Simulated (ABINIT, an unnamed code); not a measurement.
**MoSe2 (P6_3/mmc): G0W0 on several meshes in ABINIT**

Wanted: mesh dependence and cost of G0W0 for MoSe2 (P6_3/mmc).

Program: ABINIT 10.8.3. Level of theory: PBE and many-body steps on it, plane waves. Results are calculated unless marked as measured.

Most raw output is cut from this account.

The database entry behind the starting cell has ideal inner coordinates that were not refined, so it need not match the best structure at ambient conditions.

## 1. The starting structure

The structure is hexagonal, space group P6_3/mmc (No. 194). Conventional cell: a = 3.288 Å, b = 3.288 Å, c = 12.900 Å, α = 90.00°, β = 90.00°, γ = 120.00°. Nearest to Mo lie 6 Se at 2.49 Å. Nearest to Se lie 3 Mo at 2.49 Å. Farther neighbours and most contacts between anions are not listed.

The cell and positions come from the Crystallography Open Database and are kept as given unless a step says otherwise.

## 2. Empty states on the mesh, 6×6×1 mesh, 464 bands

This step: ABINIT 10.8.3; DFT, PBE, plane waves, norm-conserving pseudopotentials.

The sums over transitions need many empty states on a uniform mesh; this step solves for them.

The input, run.abi:

```
acell 3*1.0 Angstrom
rprim 
  3.287999999975 0.000000000006 0.000000000000
  -1.643999999993 2.847491527619 0.000000000000
  0.000000000000 0.000000000000 12.900000000000
ntypat 2
znucl 42 34
natom 6
typat 1 1 2 2 2 2
xred 
  0.333333333333 0.666666666667 0.250000000000
  0.666666666667 0.333333333333 0.750000000000
  0.333333333333 0.666666666667 0.625000000000
  0.666666666667 0.333333333333 0.125000000000
  0.333333333333 0.666666666667 0.875000000000
  0.666666666667 0.333333333333 0.375000000000
pp_dirpath "pseudos"
pseudos "Mo.upf, Se.upf"
ecut 48
ngkpt 6 6 1
nshiftk 1
shiftk 0 0 0
kptopt 1
chksymbreak 0
iscf -2
irdden 1
istwfk *1
nband 464
nbdbuf 42
tolwfr 1e-09
nstep 60
prtvol 0
indata_prefix "in"
outdata_prefix "out"
tmpdata_prefix "tmp"
```

On the command line:

```
OMP_NUM_THREADS=1 mpirun -n 16 abinit run.abi > log
```

The job ended after 13 min (16 MPI ranks of Intel Xeon 6975P-C (Granite Rapids), shared host; peak memory 2.2 GiB; 3.3 h of CPU time).

This step gave:

```yaml
gap: 0.8933 eV
k_of_the_valence_top: 0, 0, 0
k_of_the_conduction_bottom: 0.3333, 0.3333, 0
least_direct_gap: 1.376 eV
k_points_computed: 7
lowest_point_of_the_top_converged_band_above_the_valence_top: 106.7911 eV
```

On this mesh the gap is 0.893 eV.

The density comes from a self-consistent run that is not shown.

## 3. Screening, 6×6×1 mesh, 209 bands, screening to 141.5 eV

The RPA dielectric matrix is built and inverted for each q.

This step: RPA screening on PBE, plane waves, norm-conserving pseudopotentials.

Edit run.abi of step 2 so:

```diff
@@ -24,10 +24,11 @@
 chksymbreak 0
-iscf -2
-irdden 1
 istwfk *1
-nband 464
-nbdbuf 42
-tolwfr 1e-09
-nstep 60
-prtvol 0
+occopt 1
+irdwfk 1
+optdriver 3
+nband 209
+ecuteps 5.2
+inclvkb 2
+awtr 1
+symchi 1
 indata_prefix "in"
```

Elapsed: 3.6 min, on 16 MPI ranks; peak memory 12 GiB; 58 min of CPU time.

Numbers from this step:

- ε∞ with local fields, on this mesh, along the program's q direction: 15.76
- the same without local fields: 17.56
- plasma frequency: 37.62 eV
- plane waves in the screening matrix: 463

Local fields lower ε∞ by 10 %. On a Γ-centred mesh this coarse the value itself is usually too large, while a short band sum pulls it down.

## 4. 6×6×1

The self-energy is evaluated for the states that the input lists, and the levels follow from it, in one-shot runs by the linearised quasiparticle equation.

This step: G0W0 on PBE, plane waves, norm-conserving pseudopotentials.

Edit run.abi of step 3 so:

```diff
@@ -27,8 +27,17 @@
 irdwfk 1
-optdriver 3
+optdriver 4
 nband 209
+gwcalctyp 0
+ecutsigx 48
+symsigma 1
+nkptgw 2
+kptgw 
+  0.0000000000 0.0000000000 0.0000000000
+  0.3333333333 0.3333333333 0.0000000000
+bdgw 
+  61 64
+  61 64
 ecuteps 5.2
-inclvkb 2
-awtr 1
-symchi 1
+irdscr 1
+ppmodel 1
 indata_prefix "in"
```

Wall time 24 s (16 MPI ranks); peak memory 5.8 GiB.

This step gave:

```yaml
g0w0_gap_on_the_points_computed: 1.367 eV
starting_gap_on_the_mesh: 0.8933 eV
k_of_the_valence_top: 0, 0, 0
k_of_the_conduction_bottom: 0.3333, 0.3333, 0
z_at_the_valence_top: 0.788
z_at_the_conduction_bottom: 0.783
least_direct_g0w0_gap_on_the_computed_points: 1.819 eV
```

The gap on the mesh goes from 0.89 eV to 1.37 eV, a correction of +0.47 eV.

## 5. Empty states on the mesh, 3×3×1 mesh, 229 bands

This step: DFT, PBE, plane waves, norm-conserving pseudopotentials.

Edit run.abi of step 4 so:

```diff
@@ -19,3 +19,3 @@
 ecut 48
-ngkpt 6 6 1
+ngkpt 3 3 1
 nshiftk 1
@@ -24,20 +24,10 @@
 chksymbreak 0
+iscf -2
+irdden 1
 istwfk *1
-occopt 1
-irdwfk 1
-optdriver 4
-nband 209
-gwcalctyp 0
-ecutsigx 48
-symsigma 1
-nkptgw 2
-kptgw 
-  0.0000000000 0.0000000000 0.0000000000
-  0.3333333333 0.3333333333 0.0000000000
-bdgw 
-  61 64
-  61 64
-ecuteps 5.2
-irdscr 1
-ppmodel 1
+nband 229
+nbdbuf 20
+tolwfr 1e-09
+nstep 60
+prtvol 0
 indata_prefix "in"
```

The job ended after 3.7 min (16 MPI ranks; peak memory 1.5 GiB; 59 min of CPU time).

Numbers from this step:

```yaml
gap: 0.8933 eV
k_of_the_valence_top: 0, 0, 0
k_of_the_conduction_bottom: 0.3333, 0.3333, 0
least_direct_gap: 1.376 eV
k_points_computed: 3
lowest_point_of_the_top_converged_band_above_the_valence_top: 56.1804 eV
```

On this mesh the gap is 0.893 eV.

## 6. Screening, 3×3×1 mesh, 209 bands, screening to 141.5 eV

This step: RPA screening on PBE, plane waves, norm-conserving pseudopotentials.

Edit run.abi of step 5 so:

```diff
@@ -24,10 +24,11 @@
 chksymbreak 0
-iscf -2
-irdden 1
 istwfk *1
-nband 229
-nbdbuf 20
-tolwfr 1e-09
-nstep 60
-prtvol 0
+occopt 1
+irdwfk 1
+optdriver 3
+nband 209
+ecuteps 5.2
+inclvkb 2
+awtr 1
+symchi 1
 indata_prefix "in"
```

Run time: 64 s. Hardware: 16 MPI ranks; peak memory 6.7 GiB.

Numbers from this step:

| Item | Value |
| --- | --- |
| ε∞ with local fields, on this mesh, along the program's q direction | 18.58 |
| the same without local fields | 21.02 |
| plasma frequency | 37.62 eV |
| plane waves in the screening matrix | 463 |

## 7. 3×3×1

This step: G0W0 on PBE, plane waves, norm-conserving pseudopotentials.

Edit run.abi of step 6 so:

```diff
@@ -27,8 +27,17 @@
 irdwfk 1
-optdriver 3
+optdriver 4
 nband 209
+gwcalctyp 0
+ecutsigx 48
+symsigma 1
+nkptgw 2
+kptgw 
+  0.0000000000 0.0000000000 0.0000000000
+  0.3333333333 0.3333333333 0.0000000000
+bdgw 
+  61 64
+  61 64
 ecuteps 5.2
-inclvkb 2
-awtr 1
-symchi 1
+irdscr 1
+ppmodel 1
 indata_prefix "in"
```

Elapsed: 15 s, on 16 MPI ranks; peak memory 3.6 GiB; 4 min of CPU time.

This step gave:

| Quantity | Value |
| --- | --- |
| G0W0 gap on the points computed | 1.462 eV |
| starting gap on the mesh | 0.8933 eV |
| k of the valence top | 0, 0, 0 |
| k of the conduction bottom | 0.3333, 0.3333, 0 |
| Z at the valence top | 0.784 |
| Z at the conduction bottom | 0.778 |
| least direct G0W0 gap on the computed points | 1.939 eV |

Against G0W0 in ABINIT (6×6×1 mesh, 209 bands, screening to 141.5 eV, Godby-Needs plasmon pole), the gap moves by +0.095 eV.

## 8. Empty states on the mesh, 6×6×2 mesh, 229 bands

This step: DFT, PBE, plane waves, norm-conserving pseudopotentials.

Edit run.abi of step 7 so:

```diff
@@ -19,3 +19,3 @@
 ecut 48
-ngkpt 3 3 1
+ngkpt 6 6 2
 nshiftk 1
@@ -24,20 +24,10 @@
 chksymbreak 0
+iscf -2
+irdden 1
 istwfk *1
-occopt 1
-irdwfk 1
-optdriver 4
-nband 209
-gwcalctyp 0
-ecutsigx 48
-symsigma 1
-nkptgw 2
-kptgw 
-  0.0000000000 0.0000000000 0.0000000000
-  0.3333333333 0.3333333333 0.0000000000
-bdgw 
-  61 64
-  61 64
-ecuteps 5.2
-irdscr 1
-ppmodel 1
+nband 229
+nbdbuf 20
+tolwfr 1e-09
+nstep 60
+prtvol 0
 indata_prefix "in"
```

The job ended after 4.8 min (16 MPI ranks; peak memory 2.1 GiB; 77 min of CPU time).

Numbers from this step:

```
gap                                                           : 0.8933 eV
k of the valence top                                          : 0, 0, 0
k of the conduction bottom                                    : 0.3333, 0.3333, 0
least direct gap                                              : 1.376 eV
k points computed                                             : 14
lowest point of the top converged band, above the valence top : 55.8108 eV
```

On this mesh the gap is 0.893 eV.

## 9. Screening, 6×6×2 mesh, 209 bands, screening to 141.5 eV

This step: RPA screening on PBE, plane waves, norm-conserving pseudopotentials.

Edit run.abi of step 8 so:

```diff
@@ -24,10 +24,11 @@
 chksymbreak 0
-iscf -2
-irdden 1
 istwfk *1
-nband 229
-nbdbuf 20
-tolwfr 1e-09
-nstep 60
-prtvol 0
+occopt 1
+irdwfk 1
+optdriver 3
+nband 209
+ecuteps 5.2
+inclvkb 2
+awtr 1
+symchi 1
 indata_prefix "in"
```

Run time: 17 min. Hardware: 16 MPI ranks; peak memory 21 GiB.

This step gave:

```
ε∞ with local fields, on this mesh, along the program's q direction : 15.68
the same without local fields                                       : 17.45
plasma frequency                                                    : 37.62 eV
plane waves in the screening matrix                                 : 463
```

## 10. 6×6×2

This step: G0W0 on PBE, plane waves, norm-conserving pseudopotentials.

Edit run.abi of step 9 so:

```diff
@@ -27,8 +27,17 @@
 irdwfk 1
-optdriver 3
+optdriver 4
 nband 209
+gwcalctyp 0
+ecutsigx 48
+symsigma 1
+nkptgw 2
+kptgw 
+  0.0000000000 0.0000000000 0.0000000000
+  0.3333333333 0.3333333333 0.0000000000
+bdgw 
+  61 64
+  61 64
 ecuteps 5.2
-inclvkb 2
-awtr 1
-symchi 1
+irdscr 1
+ppmodel 1
 indata_prefix "in"
```

The job ended after 36 s (16 MPI ranks; peak memory 10 GiB).

Numbers from this step:

```
G0W0 gap on the points computed              : 1.403 eV
starting gap on the mesh                     : 0.8933 eV
k of the valence top                         : 0, 0, 0
k of the conduction bottom                   : 0.3333, 0.3333, 0
least direct G0W0 gap on the computed points : 1.854 eV
```

Against G0W0 in ABINIT (6×6×1 mesh, 209 bands, screening to 141.5 eV, Godby-Needs plasmon pole), the gap moves by +0.036 eV.

## 11. The runs together

Times are wall times on 16 MPI ranks of Intel Xeon 6975P-C (Granite Rapids), shared host, good to a factor of about two. A run's time includes the screening step that it read.

```csv
run,mesh,bands,screening cutoff (eV),DFT gap (eV),gap on the mesh (eV),direct (eV),ε∞ used,time
6×6×1,6×6×1,209,141.5,0.893,1.367,1.819,15.76,4 min
3×3×1,3×3×1,209,141.5,0.893,1.462,1.939,18.58,80 s
6×6×2,6×6×2,209,141.5,0.893,1.403,1.854,15.68,17 min
```

## 12. What came out

```yaml
6x6x1: 1.367 eV
3x3x1: 1.462 eV
6x6x2: 1.403 eV
known_limits: not at the basis limit; no spin-orbit coupling; coarse k mesh
```

3×3×1: +0.095 eV against 6×6×1. 6×6×2: +0.036 eV against 6×6×1. Bands and cutoff are finite, so the gap is not at the basis limit. The miss can reach some tenths of an eV and take either sign; the mesh is an error of its own. In the G0W0 runs levels were corrected at 2 k points alone, so a gap called «on the mesh» is the least over those, and an edge elsewhere would be missed. The 6×6×1 mesh is coarse for this cell, which bears on the long-range parts of exchange and screening. The many-body steps are scalar-relativistic: spin-orbit coupling is not in them.

[Paths, hosts, dates, memory and timing lines, banners, echoed tables and standing remarks are left out of the program output.]

[Logs are printed without paths, hosts, clocks, repeated set-up lines and the standing remarks that a program may print on its own settings, such as how far it seeks lower states.]

[Runs of the session that timed out or met a known fault of the program may be left out.]

[Hosts, paths, dates, database ids (printed as entryN), source tags and the programs' standing remarks are cut or masked in the printed files.]

[G0W0 gaps are taken among the corrected bands and points alone; a level outside them can change the order at an edge.]

[Where the unnamed code stands beside ABINIT at settings called matched, ABINIT's density can come from a denser mesh and the files from another edition; pairs whose starting gaps differed by over 0.03 eV were left out, so agreement reads better than it is.]
